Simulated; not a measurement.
Entries from a set of simulations; values are calculated unless marked as measured.

```
Effective band structure of ZnCu2SnS4
1.0
    -2.71710    2.71710    5.42480
     2.71710   -2.71710    5.42480
     2.71710    2.71710   -5.42480
Sn Zn Cu S
1 1 2 4
Direct
  0.50000 0.50000 0.00000
  0.25000 0.75000 0.50000
  0.75000 0.25000 0.50000
  0.00000 0.00000 0.00000
  0.62799 0.62839 0.51280
  0.88481 0.37201 0.00040
  0.11559 0.11519 0.48720
  0.37161 0.88441 0.99960
# method: DFT, PBEsol, plane-wave PAW, default files, scalar-relativistic
# program: unnamed code
# settings: cutoff 420 eV, 6×6×6 k-mesh, Fermi-Dirac occupations, smearing width 0.02 eV, photon energies (21.2, 60, 600, 1486.7, 5950) eV, gaussian fwhm 0.6 eV, lorentzian fwhm at zero 0.1 eV, sample temperature 77 K, light unpolarised, analyser angle 60 deg from the beam (unpolarised) or the polarisation (linear), emission gaussian fwhm 0.8 eV, DOS k mesh 10×10×10, DOS method tetrahedron, spectral half width 0.05 eV, supercell matrix ([2, 0, -1], [0, 2, -1], [-1, -1, 2]), primitive lattice ([0.0, 2.7171, 2.7124], [2.7171, 0.0, 2.7124], [2.7171, 2.7171, 0.0]) Å, paw
# cost: 1 run, 36 s in all on 4 threads of Intel Xeon Platinum 8375C at 2.90GHz (Ice Lake), shared host (the runs of this entry)
# notes: At 1486.7 eV the valence spectrum has its highest listed peaks within 13 eV at 1.7 eV (Cu 3d), 3.4 eV (Cu 3d) and 7.1 eV (Zn 3d), and the deeper Sn 4d line at 22.2 eV is higher still (without the spin–orbit splitting that a measurement shows). Spin–orbit coupling is left out, which matters for the heavy atoms here. Semilocal Kohn–Sham gaps are too small.
# least gap of the main run, on its meshes and path: 0.23 eV
# valence top among the solved points: 0.00 eV, weight 0.76 at (0.00, 0.00, 0.00) of the small cell's zone
# conduction bottom among the solved points: 0.23 eV, weight 0.77 at (0.00, 0.00, 0.00) of the small cell's zone
# weight of the stored levels near the edges (6 eV each way at most) held by levels of under half a state: 72 %, in 24.5 levels a point
# strongest listed peak within 13 eV of the zero, at 1486.7 eV: 7.1 eV binding, mostly Zn 3d
# strongest listed peak within 13 eV of the zero, at 21.2 eV: 1.7 eV binding, mostly Cu 3d
# Zn 3d centre of the filled part: -6.93 eV (10.0 states an atom)
```

[Logs are printed without paths, hosts, clocks, repeated set-up lines and the standing remarks that a program may print on its own settings, such as how far it seeks lower states.]

[Hosts, paths, dates, database ids (printed as entryN), source tags and the programs' standing remarks are cut or masked in the printed files.]

[Maps of the electrostatic potential energy from the program leave out the sawtooth potential of an applied field or a dipole correction, so their vacuum need not be flat; work functions include it.]
